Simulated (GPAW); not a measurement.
Two runs on BeSe (F-43m).

The database entry behind the starting cell differs from later determinations by our own check (about 1.3 % short), so it need not match the best structure at ambient conditions.

It takes space group F-43m (No. 216, cubic). The conventional cell has a = 5.070 Å, b = 5.070 Å, c = 5.070 Å, α = 90.00°, β = 90.00°, γ = 90.00°. Nearest to Be lie 4 Se at 2.20 Å. Se has 4 Be at 2.20 Å nearest. Farther neighbours and most contacts between anions are not listed.

```
Be Se
1.0
     0.00000    2.53500    2.53500
     2.53500    0.00000    2.53500
     2.53500    2.53500    0.00000
Be Se
1 1
Cartesian
  0.0000 0.0000 0.0000
  1.2675 1.2675 1.2675
```

The cell and positions come from the Crystallography Open Database and are kept as given unless a step says otherwise.

The first (GPAW, G0W0 on LDA, PAW, 6×6×6 mesh, 73 bands, screening to 100 eV, Godby-Needs plasmon pole) moved the gap on the mesh from 2.38 eV to 3.39 eV.

Q: What gap does the second give (GPAW, G0W0 with rALDA vertex on LDA, PAW, 6×6×6 mesh, 34 bands, screening to 60 eV, Godby-Needs plasmon pole)?

3.40 eV, that is +0.01 eV from the first. 

These stock PAW sets were not made for GW; the filled d or f shell of Se lies in the frozen core, which bears on start and correction.

In the G0W0 with rALDA vertex run levels were corrected at 2 k points alone, so a gap called «on the mesh» is the least over those, and an edge elsewhere would be missed.

Measured cost of this study's runs, whether or not they are used above (GPAW, LDA, BeSe, 2 atoms, k-mesh 6×6×6, cutoff 600 eV), all on 4 MPI ranks of Intel Xeon Platinum 8488C (Sapphire Rapids), shared host:

| run | bands | screening cutoff | frequencies | wall time |
| --- | --- | --- | --- | --- |
| states at fixed density | 83 | – | – | 6.8 s |
| GW | 73 | 100 eV | plasmon pole | 1.7 min |
| GW | 34 | 60 eV | plasmon pole | 31 s |

Each time is that of one step. Some steps read the files of earlier runs, which need not all be listed here.

[Paths, hosts, dates, memory and timing lines, banners, echoed tables and standing remarks are left out of the program output.]

[Logs are printed without paths, hosts, clocks, repeated set-up lines and the standing remarks that a program may print on its own settings, such as how far it seeks lower states.]

[Runs of the session that timed out or met a known fault of the program may be left out.]

[Hosts, paths, dates, database ids (printed as entryN), source tags and the programs' standing remarks are cut or masked in the printed files.]
